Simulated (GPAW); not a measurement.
# Cost against accuracy in the optics of TlCl

Settings are changed, step by step, from a base run on TlCl. The cell comes from an older database entry, whose edges can differ from later determinations, mostly by under a per cent.

Calculated with GPAW 26.7.0; DFT, PBE, plane-wave PAW (GPAW data sets), scalar-relativistic, RPA, optical limit.

This is a report of a sequence of runs, with most program output left out.

The database entry behind the starting cell differs from later determinations by our own check (0.1 to 0.3 % short, probably kX units), so it need not match the best structure at ambient conditions.

## 1. Starting point

The structure is cubic, space group Pm-3m (No. 221). The conventional cell has a = 3.834 Å, b = 3.834 Å, c = 3.834 Å, α = 90.00°, β = 90.00°, γ = 90.00°. Nearest to Tl lie 8 Cl at 3.32 Å. Nearest to Cl lie 8 Tl at 3.32 Å. Farther neighbours and most contacts between anions are not listed.

Structure file:

```cif
data_structure
_symmetry_space_group_name_H-M 'Pm-3m'
_symmetry_Int_Tables_number 221
_cell_length_a 3.8340
_cell_length_b 3.8340
_cell_length_c 3.8340
_cell_angle_alpha 90.000
_cell_angle_beta 90.000
_cell_angle_gamma 90.000
_cell_volume 56.36
loop_
_atom_site_label
_atom_site_type_symbol
_atom_site_symmetry_multiplicity
_atom_site_Wyckoff_symbol
_atom_site_fract_x
_atom_site_fract_y
_atom_site_fract_z
_atom_site_occupancy
Tl1 Tl 1 a 0.00000 0.00000 0.00000 1
Cl1 Cl 1 b 0.50000 0.50000 0.50000 1
```

## 2. Ground state

The self-consistent density comes first; it also tells whether there is a gap, which decides the occupations and the need for a Drude term.

This step: DFT, PBE, plane-wave PAW (GPAW data sets), scalar-relativistic, ground state (GPAW 26.7.0).

Contents of gs.py:

```python
from ase import Atoms
from ase.dft.bandgap import bandgap
from gpaw import GPAW, PW, FermiDirac

atoms = Atoms(['Tl', 'Cl'],
              cell=[[3.834000000000, 0.000000000000, 0.000000000000],
                    [0.000000000000, 3.834000000000, 0.000000000000],
                    [0.000000000000, 0.000000000000, 3.834000000000]],
              scaled_positions=[[0.000000000000, 0.000000000000, 0.000000000000],
                                [0.500000000000, 0.500000000000, 0.500000000000]],
              pbc=[True, True, True])
atoms.calc = GPAW(mode=PW(500), xc='PBE', kpts={'size': (6, 6, 6), 'gamma': True},
                  occupations=FermiDirac(0.05), maxiter=150, txt='gs.txt')
print('energy (eV)', atoms.get_potential_energy())
print('Fermi level (eV)', atoms.calc.get_fermi_level())
print('valence electrons', atoms.calc.get_number_of_electrons())
print('gap (eV)', bandgap(atoms.calc, output=None)[0])
print('direct gap (eV)', bandgap(atoms.calc, direct=True, output=None)[0])
atoms.calc.write('gs.gpw')
```

Run with:

```console
OMP_NUM_THREADS=1 python gs.py
```

Run time: 4.7 s. Hardware: 1 thread of Arm Neoverse V2, shared host; peak memory 0.14 GiB.

Numbers from this step:

| Quantity | Value |
| --- | --- |
| energy | -6.217 eV |
| Fermi energy | 4.281 eV |
| gap on the k-mesh | 2.026 eV |
| direct gap on the mesh | 2.026 eV |
| electrons | 20 |

There is a gap, 2.03 eV on this mesh (points off the mesh can give less), so no carriers' term is needed.

## 3. Bands for the response

At the fixed density, many empty bands are solved on the mesh of the response, since the spectrum sums over them.

This step: DFT, PBE, plane-wave PAW (GPAW data sets), scalar-relativistic, bands at fixed density (GPAW 26.7.0).

Contents of nscf.py:

```python
from ase.dft.bandgap import bandgap
from gpaw import GPAW, FermiDirac

calc = GPAW('gs.gpw').fixed_density(kpts={'size': (9, 9, 9), 'gamma': True}, nbands=45, convergence={'bands': 39},
                                    occupations=FermiDirac(0.001), txt='nscf.txt')
print('gap (eV)', bandgap(calc, output=None)[0])
print('direct gap (eV)', bandgap(calc, direct=True, output=None)[0])
print('top band over the Fermi level (eV)', min(calc.get_eigenvalues(kpt=k)[38] for k in range(len(calc.get_ibz_k_points()))) - calc.get_fermi_level())
calc.write('full.gpw', mode='all')
```

Run with:

```console
OMP_NUM_THREADS=1 python nscf.py
```

The job ended after 36 s (1 thread; peak memory 0.19 GiB).

This step gave:

```
gap on the k-mesh      : 2.321 eV
direct gap on the mesh : 2.321 eV
```

## 4. Dielectric function, RPA

Local fields let the induced charge screen the field inside the cell, which as a rule lowers ε, most along directions where the density is uneven.

This step: DFT, PBE, plane-wave PAW (GPAW data sets), scalar-relativistic, RPA, optical limit (GPAW 26.7.0).

Contents of df.py:

```python
from gpaw.response.df import DielectricFunction

df = DielectricFunction('full.gpw', frequencies={'type': 'nonlinear', 'domega0': 0.03, 'omega2': 8},
                        ecut=60,
                        eta=0.1,
                        nbands=39,
                        txt='df.txt')
for direction in ['x']:
    df.get_dielectric_function(xc='RPA', direction=direction, filename=f'df_{direction}.csv')
```

Run with:

```console
OMP_NUM_THREADS=1 python df.py
```

Wall time 5.2 s (1 thread); peak memory 0.29 GiB.

Read-outs, printed or worked out from the files:

| Quantity | Value |
| --- | --- |
| electronic dielectric constant ε∞, mean over x, y and z (by symmetry where fewer were run) | 4.972 |
| main peak of Im epsilon, first axis | 5.351 eV |
| centre of weight of the strongest loss peak in the window | 17.98 eV |

Values under the direct gap are tails of Lorentzian lines. The Im ε, E ∥ x by photon energy; read off at these points:

photon energy (eV), Im ε, E ∥ x and a bar:
```
     0.00        0.0 
     0.50        0.0 
     1.00        0.0 
     1.50        0.1 
     2.00        0.2 
     2.50        0.6 ##
     3.00        1.1 ###
     3.50        1.4 ####
     4.00        4.7 #############
     4.42        5.6 ################
     4.50        4.9 ##############
     5.00        9.8 ###########################
     5.37       10.7 ##############################
     5.50        9.0 #########################
     5.92        6.2 #################
     6.00        5.8 ################
     6.50        3.3 #########
     7.00        3.2 #########
     7.50        2.3 #######
     7.85        3.2 #########
     8.00        2.7 ########
     8.50        2.0 ######
     9.00        1.0 ###
     9.50        1.3 ####
    10.00        1.7 #####
    10.50        2.0 ######
    11.00        1.7 #####
    11.50        1.1 ###
    12.00        0.8 ##
    12.50        1.0 ###
    13.00        1.1 ###
    13.50        1.3 ####
    14.00        1.1 ###
    14.50        1.3 ####
    15.00        1.1 ###
    15.50        1.1 ###
    16.00        0.9 ##
    16.50        1.2 ####
    17.00        1.4 ####
    17.50        0.7 ##
    18.00        0.5 #
    18.50        0.4 #
    19.00        0.5 #
    19.50        0.4 #
    20.00        0.5 #
    20.50        0.4 #
    21.00        0.5 #
    21.50        0.4 #
```

## 5. ALDA kernel

ALDA on top of RPA lets exchange and correlation respond too.

This step: DFT, PBE, plane-wave PAW (GPAW data sets), scalar-relativistic, linear-response TDDFT with the ALDA kernel, optical limit (GPAW 26.7.0).

Changes to df.py since step 4:

```diff
@@ -8,2 +8,2 @@
 for direction in ['x']:
-    df.get_dielectric_function(xc='RPA', direction=direction, filename=f'df_{direction}.csv')
+    df.get_dielectric_function(xc='ALDA', direction=direction, filename=f'df_{direction}.csv')
```

Run with:

```console
OMP_NUM_THREADS=1 python df.py
```

It took 6.8 s on 1 thread; peak memory 0.77 GiB.

Numbers from this step:

* electronic dielectric constant ε∞, mean over x, y and z (by symmetry where fewer were run): 5.182
* main peak of Im epsilon, first axis: 5.340 eV

The runs together. Table of Im ε by photon energy; read off at these points:

| photon energy (eV) | base run | ALDA kernel |
| --- | --- | --- |
| 0.00 | 0 | 0 |
| 0.50 | 0.0163 | 0.0172 |
| 1.00 | 0.0365 | 0.0384 |
| 1.50 | 0.0695 | 0.0731 |
| 2.00 | 0.174 | 0.182 |
| 2.50 | 0.570 | 0.594 |
| 3.00 | 1.06 | 1.11 |
| 3.50 | 1.36 | 1.45 |
| 4.00 | 4.68 | 5.06 |
| 4.42 | 5.63 | 5.97 |
| 4.50 | 4.89 | 5.20 |
| 5.00 | 9.77 | 10.6 |
| 5.32 | 10.6 | 11.0 |
| 5.37 | 10.7 | 11.0 |
| 5.50 | 9.00 | 9.06 |
| 5.92 | 6.22 | 6.45 |
| 6.00 | 5.84 | 5.97 |
| 6.50 | 3.35 | 3.37 |
| 7.00 | 3.19 | 3.28 |
| 7.50 | 2.32 | 2.41 |
| 7.85 | 3.18 | 3.36 |
| 8.00 | 2.72 | 2.86 |
| 8.50 | 1.99 | 2.16 |
| 9.00 | 0.996 | 1.02 |
| 9.50 | 1.27 | 1.53 |
| 10.00 | 1.67 | 2.21 |
| 10.50 | 1.96 | 2.34 |
| 11.00 | 1.73 | 1.65 |
| 11.50 | 1.09 | 1.10 |
| 12.00 | 0.813 | 0.768 |
| 12.50 | 1.01 | 0.915 |
| 13.00 | 1.08 | 1.19 |
| 13.50 | 1.29 | 1.46 |
| 14.00 | 1.12 | 1.17 |
| 14.50 | 1.28 | 1.42 |
| 15.00 | 1.12 | 1.18 |
| 15.50 | 1.08 | 1.16 |
| 16.00 | 0.867 | 0.934 |
| 16.50 | 1.25 | 1.33 |
| 17.00 | 1.35 | 1.38 |
| 17.50 | 0.708 | 0.658 |
| 18.00 | 0.492 | 0.518 |
| 18.50 | 0.421 | 0.461 |
| 19.00 | 0.514 | 0.560 |
| 19.50 | 0.432 | 0.496 |
| 20.00 | 0.478 | 0.526 |
| 20.50 | 0.444 | 0.518 |
| 21.00 | 0.504 | 0.499 |
| 21.50 | 0.429 | 0.409 |

ε∞ goes from 4.97 to 5.18 and the main peak goes from 5.35 to 5.34 eV, at about the same cost with the bands' step included (this step alone took 6.8 s, against 5.2 s).

## 6. Outcome

| Item | Value |
| --- | --- |
| electronic dielectric constant ε∞, mean over x, y and z (by symmetry where fewer were run) (RPA) | 4.97 |
| main peak of Im epsilon, first axis | 5.35 eV |
| centre of weight of the strongest loss peak in the window, first axis | 18.0 eV |

ε∞ moves in “ALDA kernel” (+4 %). On the mesh the gap is 2.32 eV and the least direct gap 2.32 eV. In the base spectrum excitons and phonon-assisted transitions are missing; PBE gaps are as a rule too small, which pulls the onset down and ε∞ up, while the missing spin-orbit coupling works the other way with such heavy atoms. Spin-orbit coupling is left out although heavy atoms are present. The sum runs over mesh points, so small or evenly spaced maxima can still be ripples of the mesh.

[Machine, clock and banner lines and Python warnings are left out of the logs.]

[Logs are printed without paths, hosts, clocks, repeated set-up lines and the standing remarks that a program may print on its own settings, such as how far it seeks lower states.]

[Hosts, paths, dates, database ids (printed as entryN), source tags and the programs' standing remarks are cut or masked in the printed files.]
